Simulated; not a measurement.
**LiNbF6 (R-3):H_i (+1), local modes and isotope shifts**

Which modes are local to H_i in LiNbF6 (R-3), and how do they shift with mass?

Main program and level: unnamed code; plane-wave PAW DFT, PBEsol; finite-displacement force constants among the atoms nearest to a defect, the others at rest.

## Step 1: Starting point

The cell holds 65 atoms: 8 Li, 8 Nb, 48 F and 1 H. Cell: a = 11.121 Å, b = 11.121 Å, c = 11.121 Å, α = 60.0°, β = 60.0°, γ = 60.0°. It derives from LiNbF6 (space group R-3). Nearest the centre at fractional (0.313, 0.597, 0.776): H65 at 0.91 Å, F30 at 1.25 Å, F29 at 1.54 Å, Li25 at 1.83 Å, F31 at 1.85 Å, F28 at 2.96 Å, F48 at 3.16 Å, F32 at 3.18 Å. The cell carries charge +1.

The cell's shortest repeat is 11.1 Å.

## Step 2: Vibrational modes, charge +1

Displacing only the atoms next to the defect is far cheaper than the whole cell and serves for modes that stay there; each atom costs up to six self-consistent solves.

The 5 atoms nearest to the defect's light atom are displaced in turn, the others stay at rest.

The input, phon.qp1/input.yaml:

```yaml
crystal:
  lattice:
    - [5.55828316, 3.20907631, 9.08242326]
    - [-5.55828316, 3.20907631, 9.08242326]
    - [0.0, -6.41815253, 9.08242329]
  atoms:
    - { symbol: Li, position: [0.24522532718, 0.24872446588, 0.24950562676] }
    - { symbol: Nb, position: [-0.00649398001, 0.00537210671, 0.00413392811] }
    - { symbol: F, position: [0.12479693345, 0.38176737273, 0.37437152188] }
    - { symbol: F, position: [0.38591508405, 0.37363642835, 0.11300234801] }
    - { symbol: F, position: [0.37138734621, 0.11988830698, 0.38228990092] }
    - { symbol: F, position: [0.37408305941, 0.11345999981, 0.12641797734] }
    - { symbol: F, position: [0.10831392514, 0.13161251461, 0.37381858609] }
    - { symbol: F, position: [0.12323882358, 0.38662009712, 0.11370699608] }
    - { symbol: Li, position: [0.24566611854, 0.24804651459, 0.75540632059] }
    - { symbol: Nb, position: [-0.0083713631, 0.00732326528, 0.49500139332] }
    - { symbol: F, position: [0.12374358741, 0.38866169774, 0.87240238512] }
    - { symbol: F, position: [0.38940186401, 0.37070659182, 0.62658760853] }
    - { symbol: F, position: [0.37496082138, 0.11601999176, 0.88446620462] }
    - { symbol: F, position: [0.37339816126, 0.12024824403, 0.62431961101] }
    - { symbol: F, position: [0.11080306415, 0.12909584382, 0.88467662412] }
    - { symbol: F, position: [0.12622728873, 0.3814088808, 0.61707715181] }
    - { symbol: Li, position: [0.23446867507, 0.76445517366, 0.25133057721] }
    - { symbol: Nb, position: [-0.00165725708, 0.50556809712, -0.00291987496] }
    - { symbol: F, position: [0.1276837455, 0.8739499395, 0.38890094944] }
    - { symbol: F, position: [0.38021002283, 0.86861990558, 0.12324402243] }
    - { symbol: F, position: [0.37974685985, 0.61793222274, 0.4003998949] }
    - { symbol: F, position: [0.36064265912, 0.63560246581, 0.08716714996] }
    - { symbol: F, position: [0.12749197732, 0.62121678072, 0.37466298813] }
    - { symbol: F, position: [0.09620548345, 0.90305951586, 0.1403840304] }
    - { symbol: Li, position: [0.20749449566, 0.79195089, 0.75439617146] }
    - { symbol: Nb, position: [0.00440177127, 0.50087184974, 0.49704551106] }
    - { symbol: F, position: [0.13464510509, 0.86799246171, 0.90185138528] }
    - { symbol: F, position: [0.37037926131, 0.87940743552, 0.62569817298] }
    - { symbol: F, position: [0.40588036722, 0.58853805528, 0.84799411056] }
    - { symbol: F, position: [0.38700774366, 0.60763910055, 0.64455009513] }
    - { symbol: F, position: [0.11254064737, 0.63515501404, 0.87639022034] }
    - { symbol: F, position: [0.10114467412, 0.90254043372, 0.626798973] }
    - { symbol: Li, position: [0.75619634805, 0.24217978858, 0.24562919451] }
    - { symbol: Nb, position: [0.49775538665, -0.00552862321, 0.0036051251] }
    - { symbol: F, position: [0.63676650847, 0.365955039, 0.38441053429] }
    - { symbol: F, position: [0.88209075405, 0.37965375861, 0.11693738523] }
    - { symbol: F, position: [0.88317258514, 0.11116598073, 0.36359422264] }
    - { symbol: F, position: [0.85233454472, 0.14276808702, 0.10493737853] }
    - { symbol: F, position: [0.61170972412, 0.12429352413, 0.37958400109] }
    - { symbol: F, position: [0.60544592827, 0.39739279949, 0.13657506915] }
    - { symbol: Li, position: [0.7595629681, 0.23919757403, 0.75222675777] }
    - { symbol: Nb, position: [0.49306148085, 0.00063148356, 0.50223109308] }
    - { symbol: F, position: [0.64168120151, 0.35934993325, 0.89305038774] }
    - { symbol: F, position: [0.8851710298, 0.37812608088, 0.61861101193] }
    - { symbol: F, position: [0.89618957961, 0.10222226663, 0.86357473065] }
    - { symbol: F, position: [0.85847788957, 0.13775511614, 0.60509309101] }
    - { symbol: F, position: [0.6177264164, 0.11648294705, 0.88458656391] }
    - { symbol: F, position: [0.61773938344, 0.38202255376, 0.63622971442] }
    - { symbol: Li, position: [0.7509221444, 0.75307443079, 0.25027928438] }
    - { symbol: Nb, position: [0.50816306334, 0.49071588544, 0.00103189373] }
    - { symbol: F, position: [0.61374625601, 0.87859072071, 0.3825640379] }
    - { symbol: F, position: [0.87439608119, 0.88341255962, 0.12313847712] }
    - { symbol: F, position: [0.8822703373, 0.62290338473, 0.37725196555] }
    - { symbol: F, position: [0.87532540758, 0.62168743073, 0.12257226621] }
    - { symbol: F, position: [0.62337127348, 0.61413352481, 0.39054010259] }
    - { symbol: F, position: [0.61793420324, 0.87328378862, 0.12527607839] }
    - { symbol: Li, position: [0.75018549915, 0.75347127526, 0.74461582411] }
    - { symbol: Nb, position: [0.51462405401, 0.48442762595, 0.50136210418] }
    - { symbol: F, position: [0.6188703512, 0.87630413426, 0.88002070856] }
    - { symbol: F, position: [0.87436933277, 0.88360712465, 0.61755724937] }
    - { symbol: F, position: [0.87528726963, 0.62357346181, 0.87857051133] }
    - { symbol: F, position: [0.88322722328, 0.6224403687, 0.61730642195] }
    - { symbol: F, position: [0.61905515349, 0.61869594709, 0.87122732421] }
    - { symbol: F, position: [0.61597015296, 0.87955118636, 0.62092100583] }
    - { symbol: H, position: [0.40984698929, 0.58428252345, 0.74231449455] }
  host:
    repeats: [2, 2, 2]
    atoms:
      - { symbol: Li, position: [0.5, 0.5, 0.5] }
      - { symbol: Nb, position: [0.0, 0.0, 0.0] }
      # ... 6 more atoms of the perfect host
total_charge: 1
basis:
  ecutwfc: 420
  xc_grid: 2
hamiltonian:
  xc: pbesol
kpoints:
  mp_grid: { grid: [1, 1, 1] }
scf:
  occupations: { method: fermi_dirac, width: 0.01 }
  max_iter: 100
output: {}
checkpoint:
  read: "../qp1.relax_smeared.run"
  write: "../phon.qp1.run"
  compress: false
  write_wavefunctions: false
  write_every: 100000
phonons:
  supercell: [1, 1, 1]
  displaced_sites: [24, 28, 29, 47, 64]
```

Started as:

```console
dft run input.yaml --threads 4 --pin off --max-ram 7536MiB --backend cpu --events-out ev --progress --plain --runs-dir out
```

Numbers of over 12 decimals in the logs are rounded to 6 here.

What it wrote:

```text
[... repeated set-up lines and file paths are left out, and long positions are rounded to six places ...]
Engine: dft, x86_64-unknown-linux-gnu
Pseudopotentials: kind: paw
Pseudopotential: Li, paw, valence charge 3, recommended cutoff 420 eV (normal), Li.paw
Pseudopotential: Nb, paw, valence charge 13, recommended cutoff 420 eV (normal), Nb.paw
Pseudopotential: F, paw, valence charge 7, recommended cutoff 420 eV (normal), F.paw
Pseudopotential: H, paw, valence charge 1, recommended cutoff 420 eV (normal), H.paw
Functional definition: PBEsol
  exchange = pbesol_x
  correlation = pbesol_c
Crystal: 65 atoms, lattice volume = 972.017 Å³
Basis set: ecut = 420 eV, 18907 PW (Γ), exchange–correlation on 150×150×150 points (8 copies of the dense FFT grid, shifted against one another)
Bands: 297, of which v1, the nominal top of the filled ones, is band 232 counted from 1 (231 counted from 0)
Symmetry: 1 space group operations
k-points: 1
Non-local potential: Li, projectors of the file, l = 0: 3, l = 1: 2, l = 2: 1
Non-local potential: Nb, projectors of the file, l = 0: 3, l = 1: 2, l = 2: 2, l = 3: 1
Non-local potential: F, projectors of the file, l = 0: 2, l = 1: 2, l = 2: 1
Non-local potential: H, projectors of the file, l = 0: 2, l = 1: 1
PAW form: soft (Blöchl's): semilocal exchange-correlation on the pseudo side does not see the compensation charge
PAW frozen core: Nb, regenerated for the run's functional, and the local potential with it (the file was generated under x = pbe(κ = 0.804, μ = 0.219515), c = pbe(β = 0.066725))
PAW frozen core: F, regenerated for the run's functional, and the local potential with it (the file was generated under x = pbe(κ = 0.804, μ = 0.219515), c = pbe(β = 0.066725))
PAW one-centre angular grid: Li, 110 points (default); XC on 64 Gauss nodes
PAW one-centre angular grid: Nb, 590 points (default); XC on 64 Gauss nodes
PAW one-centre angular grid: F, 110 points (default); XC on 64 Gauss nodes
PAW one-centre angular grid: H, 110 points (default); XC on 64 Gauss nodes
Initial density: read from a saved state, or passed on in memory by an earlier SCF of this step, an earlier step, the calling program or the single point that the run made first
Initial wavefunctions: those read from a saved state, or passed on in memory by an earlier step or the calling program
Functional: x = pbesol(κ = 0.804, μ = 0.123457), c = pbesol(β = 0.046)
iter 1 solved again at ethr=9.51e-12 eV; its pass at ethr=3.10e-3 eV (dr2=4.41e-8 eV) is discarded
SCF iter   1: F=—  HF=-76094.527908 eV  |F-HF|=—  |Δ(HF+E_count)|=         —  Δρ=2.29e-6  dr2=4.41e-8  ethr=9.51e-12  ⟨swp⟩=3.0  Hψ=828  notcnv=0
preconditioner: auto → Resta (q_TF=auto, 2.412 Å⁻¹)  ε∞=3.4  [insulator: Δε(μ)=4.812 eV  Ē_g=15.103 eV  σ=0.010 eV  W_gap=1.00  n_scr=258 (ndim 8)  ℏωp=23.3 eV  f_vac=0.286  D(μ)=0.00/eV (n_scr^D=0)  ε∞_Penn≈3.4]
SCF iter   2: F=—  HF=-76094.527908 eV  |F-HF|=—  |Δ(HF+E_count)|=   1.89e-8  Δρ=1.25e-6  dr2=1.82e-8  ethr=9.50e-12  ⟨swp⟩=2.0  Hψ=447  notcnv=0
SCF iter   3: F=—  HF=-76094.527908 eV  |F-HF|=—  |Δ(HF+E_count)|=   1.26e-8  Δρ=8.20e-7  dr2=7.88e-9  ethr=3.91e-12  ⟨swp⟩=2.0  Hψ=488  notcnv=0
SCF iter   4: F=—  HF=-76094.527908 eV  |F-HF|=—  |Δ(HF+E_count)|=   3.48e-9  Δρ=1.88e-7  dr2=2.54e-10  ethr=1.70e-12  ⟨swp⟩=2.0  Hψ=514  notcnv=0
SCF iter   5: F=—  HF=-76094.527908 eV  |F-HF|=—  |Δ(HF+E_count)|=  2.04e-10  Δρ=1.57e-7  dr2=1.68e-10  ethr=1.00e-12  ⟨swp⟩=4.0  Hψ=909  notcnv=0
SCF iter   6: F=-76094.527908 eV  HF=-76094.527908 eV  |F-HF|=1.46e-11  |Δ(HF+E_count)|=  4.37e-11  Δρ=2.99e-8  dr2=1.12e-11  ethr=1.00e-12  ⟨swp⟩=3.0  Hψ=960  notcnv=0
SCF 1 converged in 6 iterations: F = -76094.527908 eV  dr2 = 1.12e-11
[...]
SCF 2 converged in 10 iterations: F = -76094.527907 eV  dr2 = 1.92e-12
[...]
SCF 3 converged in 7 iterations: F = -76094.527889 eV  dr2 = 4.17e-12
[...]
SCF 4 converged in 10 iterations: F = -76094.527907 eV  dr2 = 1.51e-12
[...]
SCF 5 converged in 7 iterations: F = -76094.527892 eV  dr2 = 4.91e-12
[...]
SCF 6 converged in 10 iterations: F = -76094.527902 eV  dr2 = 2.35e-12
[...]
SCF 7 converged in 7 iterations: F = -76094.527891 eV  dr2 = 4.78e-12
[...]
SCF 8 converged in 9 iterations: F = -76094.527861 eV  dr2 = 3.19e-12
[...]
SCF 9 converged in 8 iterations: F = -76094.527901 eV  dr2 = 2.82e-12
[...]
SCF 10 converged in 10 iterations: F = -76094.527872 eV  dr2 = 5.65e-12
[...]
SCF 11 converged in 8 iterations: F = -76094.527888 eV  dr2 = 2.64e-12
[...]
SCF 12 converged in 11 iterations: F = -76094.527845 eV  dr2 = 5.32e-13
[...]
SCF 13 converged in 8 iterations: F = -76094.527878 eV  dr2 = 1.74e-12
[...]
SCF 14 converged in 10 iterations: F = -76094.527907 eV  dr2 = 1.53e-12
[...]
SCF 27 converged in 8 iterations: F = -76094.527877 eV  dr2 = 2.12e-12
[...]
SCF 28 converged in 9 iterations: F = -76094.527883 eV  dr2 = 4.08e-12
[...]
SCF 29 converged in 8 iterations: F = -76094.527890 eV  dr2 = 2.83e-12
[...]
SCF 30 converged in 10 iterations: F = -76094.527871 eV  dr2 = 3.30e-12
[...]
SCF 31 converged in 8 iterations: F = -76094.527874 eV  dr2 = 2.09e-12
SCF converged after 6 iterations
Free energy (F): -76094.527908 eV
Harris-Foulkes:  -76094.527908 eV  (|F-HF|=1.46e-11)
Internal energy: -76094.527908 eV  (E = F + TS)
E sigma→0 (E₀):  -76094.527908 eV
Fermi energy:    1.586343 eV
--- Per-component energies (eV) ---
  E_band       = -5768.052424
  E_kinetic    = 13183.685840
  E_local      = -48761.667704  (includes V_loc(G=0)·N_el)
  E_nonlocal   = 4188.345554
  E_hartree    = 18182.499421
  E_xc         = -5234.480276
  E_vxc        = -6647.828433  (∫ρ·V_xc dr)
  E_paw        = -33572.123053  (= ΣΔE_a)
  E_vpaw       = -4095.683976  (= ΣTr[D̂ρ^β])
  E_aug_tail   = 0.097459  (compensation charges beyond the density's cutoff)
  E_ewald      = -24084.432068
  E_core_change = 3.546918  (= ΣΔE_core)
  E_smearing   = -0.000000  (= −TS)
  E_closure    = 0.000000  (closes the sum)
  E_deformation_potential = 9.707138  (in the stress; not in F)
  Σ components = -76094.527908   (vs F -76094.527908, Δ=0.00e0)
--- Forces (eV/Å), atoms counted from 1 ---
  atom   1  Li    -0.00006270     0.00052218     0.00065158
  atom   2  Nb    -0.00716527    -0.00046593    -0.00321611
  [... 22 atoms left out ...]
  atom  25  Li     0.00350390     0.00293156     0.00222346
  [... 1 atom left out ...]
  atom  27  F      0.00835999     0.00249103    -0.00442238
  atom  28  F     -0.00203464    -0.00310737    -0.00237139
  atom  29  F      0.00658221    -0.00046047    -0.00821487
  atom  30  F     -0.00812028    -0.00328528    -0.00642307
  atom  31  F     -0.00198946     0.00126070     0.00063666
  atom  32  F      0.00559996    -0.00676116     0.00693956
  [... 15 atoms left out ...]
  atom  48  F     -0.00140742    -0.00136944    -0.00048195
  [... 9 atoms left out ...]
  atom  58  Nb     0.00417403     0.00845407    -0.00871624
  [... 6 atoms left out ...]
  atom  65  H     -0.00300693     0.00460810     0.00851620
  max |Σ_I F_I| component: 7.21e-6 eV/Å
--- Band table (eV) ---
  k-point 0: bands = ["-55.0407", "-54.9158", "-54.5560", "-54.5234", [... 289 left out ...] "12.2938", "12.2966", "12.3133", "12.4066"]
--- Phonons: 30 displaced members + reference (amplitude 0.0025 Å, Σ member SCF iterations 267) ---
  symmetry images taken by strict's conditions (phonons.symmetry_images: auto; settled by no image being taken that strict refuses)
  force constants formed among 5 of 65 sites (Li 24, F 28, F 29, F 47, H 64); the other 60 at rest. The modes move the named sites alone.
  the frequencies, the zero-point energy and the sums are of the block with the acoustic sum rule laid on its rows. Row sums over every site: 3.0e-4 eV/Å² at the most
  transpose residual: 1.9e-4 eV/Å²
  largest component of a force at the reference: 8.5e-3 eV/Å on a named site, 9.1e-3 eV/Å on a site at rest
  frequencies among the named sites at Γ of the cell (cm⁻¹): 140.91 143.63 158.11 188.14 199.47 268.76 282.41 326.91 340.28 417.68 586.33 669.56 965.20 1259.51 1632.72
  unstable modes among the named sites: 0
  frequencies as built, with no sum rule (cm⁻¹): 140.92 143.63 158.11 188.14 199.48 268.75 282.41 326.91 340.29 417.68 586.33 669.56 965.18 1259.52 1632.71
  zero-point energy: 0.469876 eV/cell   skipped modes (ω ≤ 0): 0
  not written: the harmonic force-constant file, the file of eigenvectors (these modes' are written with the force constants), the density of states and the dispersion, which are of every site
```

Wall time 4.5 min (4 threads of Intel Xeon Platinum 8259CL at 2.50GHz (Skylake/Cascade Lake), shared host); peak memory 1.3 GiB; 16 min of CPU time.

Reading the cycles: dr2 is the Hartree energy of the density residual (eV), the measure of convergence; HF is the Harris–Foulkes estimate of the energy, which meets the free energy F at convergence.

Frequencies (cm⁻¹): 141, 144, 158, 188, 199, 269, 282, 327, 340, 418, 586, 670, 965, 1260, 1633.

The highest modes, neighbours within 0.3 cm⁻¹ together, with the atoms that hold the largest share of the mass-weighted motion:

```
mode (cm⁻¹)  modes  mostly on  share
       1633      1        H65   0.97
       1260      1        H65   0.96
        965      1        H65   0.97
        670      1  2 F atoms   0.97
        586      1        F48   0.99
        418      1       Li25   0.99
        340      1       Li25   0.84
        327      1  3 F atoms   0.86
        282      1  3 F atoms   0.97
        269      1       Li25   1.00
        199      1  3 F atoms   0.99
        188      1        F48   0.89
```

Displacements in the mode at 1633 cm⁻¹, the longest set to 1:

```
atom      x      y      z
 H65   0.24  -0.56   0.79
 F30  -0.02   0.02  -0.03
```

The same force constants with one atom's mass changed (harmonic; one of equivalent atoms and modes; a selection: the three modes with most weight on each atom were tried, and rows pass where the shift fits the atom's share). 0.113 u is the muon, whose zero-point motion makes the harmonic value poor.

```
atom  mass (u)  new mass (u)  mode (cm⁻¹)  with the new mass (cm⁻¹)  old over new
 H65     1.008         0.113         1633                      4807         0.340
 H65     1.008         0.113         1260                      3699         0.340
 H65     1.008         0.113          965                      2835         0.341
 H65     1.008         2.014         1633                      1174         1.390
 H65     1.008         2.014         1260                       908         1.387
 H65     1.008         2.014          965                       695         1.389
 H65     1.008         3.016         1633                       979         1.667
 H65     1.008         3.016         1260                       759         1.659
 H65     1.008         3.016          965                       578         1.671
Li25     6.940         6.015          418                       448         0.931
Li25     6.940         6.015          340                       364         0.936
Li25     6.940         6.015          269                       289         0.931
```

## Step 3: What came out

| Property | Result |
| --- | --- |
| atoms displaced | 5 |
| highest modes | 1633, 1260, 965, 670 cm⁻¹ |
| highest mode lies on | H65, share 0.97 |

The highest mode among the displaced atoms lies at 1633 cm⁻¹, with a share of 0.97 on H65. More than 3 % above the host's highest zone-centre mode (703 cm⁻¹, from a linear-response run of the host's unit cell, which may be at another functional or a lower cutoff, so it is good to some per cent) lie 1633 cm⁻¹ (H65), 1260 cm⁻¹ (H65), 965 cm⁻¹ (H65). A mode above the host's spectrum can't spread into the crystal, and holding atoms can only lower the highest mode, so that one is local unless the host has higher modes off the zone centre. In the relaxed cell the nearest neighbours of H65 are F30 at 1.11 Å, F29 at 1.18 Å and Li25 at 2.29 Å. Deuterium moves the 1633 cm⁻¹ mode to 1174 cm⁻¹, a ratio of 1.390 against √2 = 1.414 for a hydrogen on a fixed wall. These values are harmonic: anharmonicity lowers a free stretch of hydrogen by some per cent, and for hydrogen in a short hydrogen bond or a bridge it is much larger. Limits: harmonic modes at zero temperature, the far atoms held, one cell of 65 atoms sampled at the zone centre, and PBEsol's own bond lengths, which move frequencies by a few per cent.

[Logs are printed without paths, hosts, clocks, repeated set-up lines and the standing remarks that a program may print on its own settings, such as how far it seeks lower states.]

[Hosts, paths, dates, database ids (printed as entryN), source tags and the programs' standing remarks are cut or masked in the printed files.]

[For some hosts the program warned that the k-mesh of the response run may be too coarse for force constants and the static dielectric constant; such warnings are not shown here.]
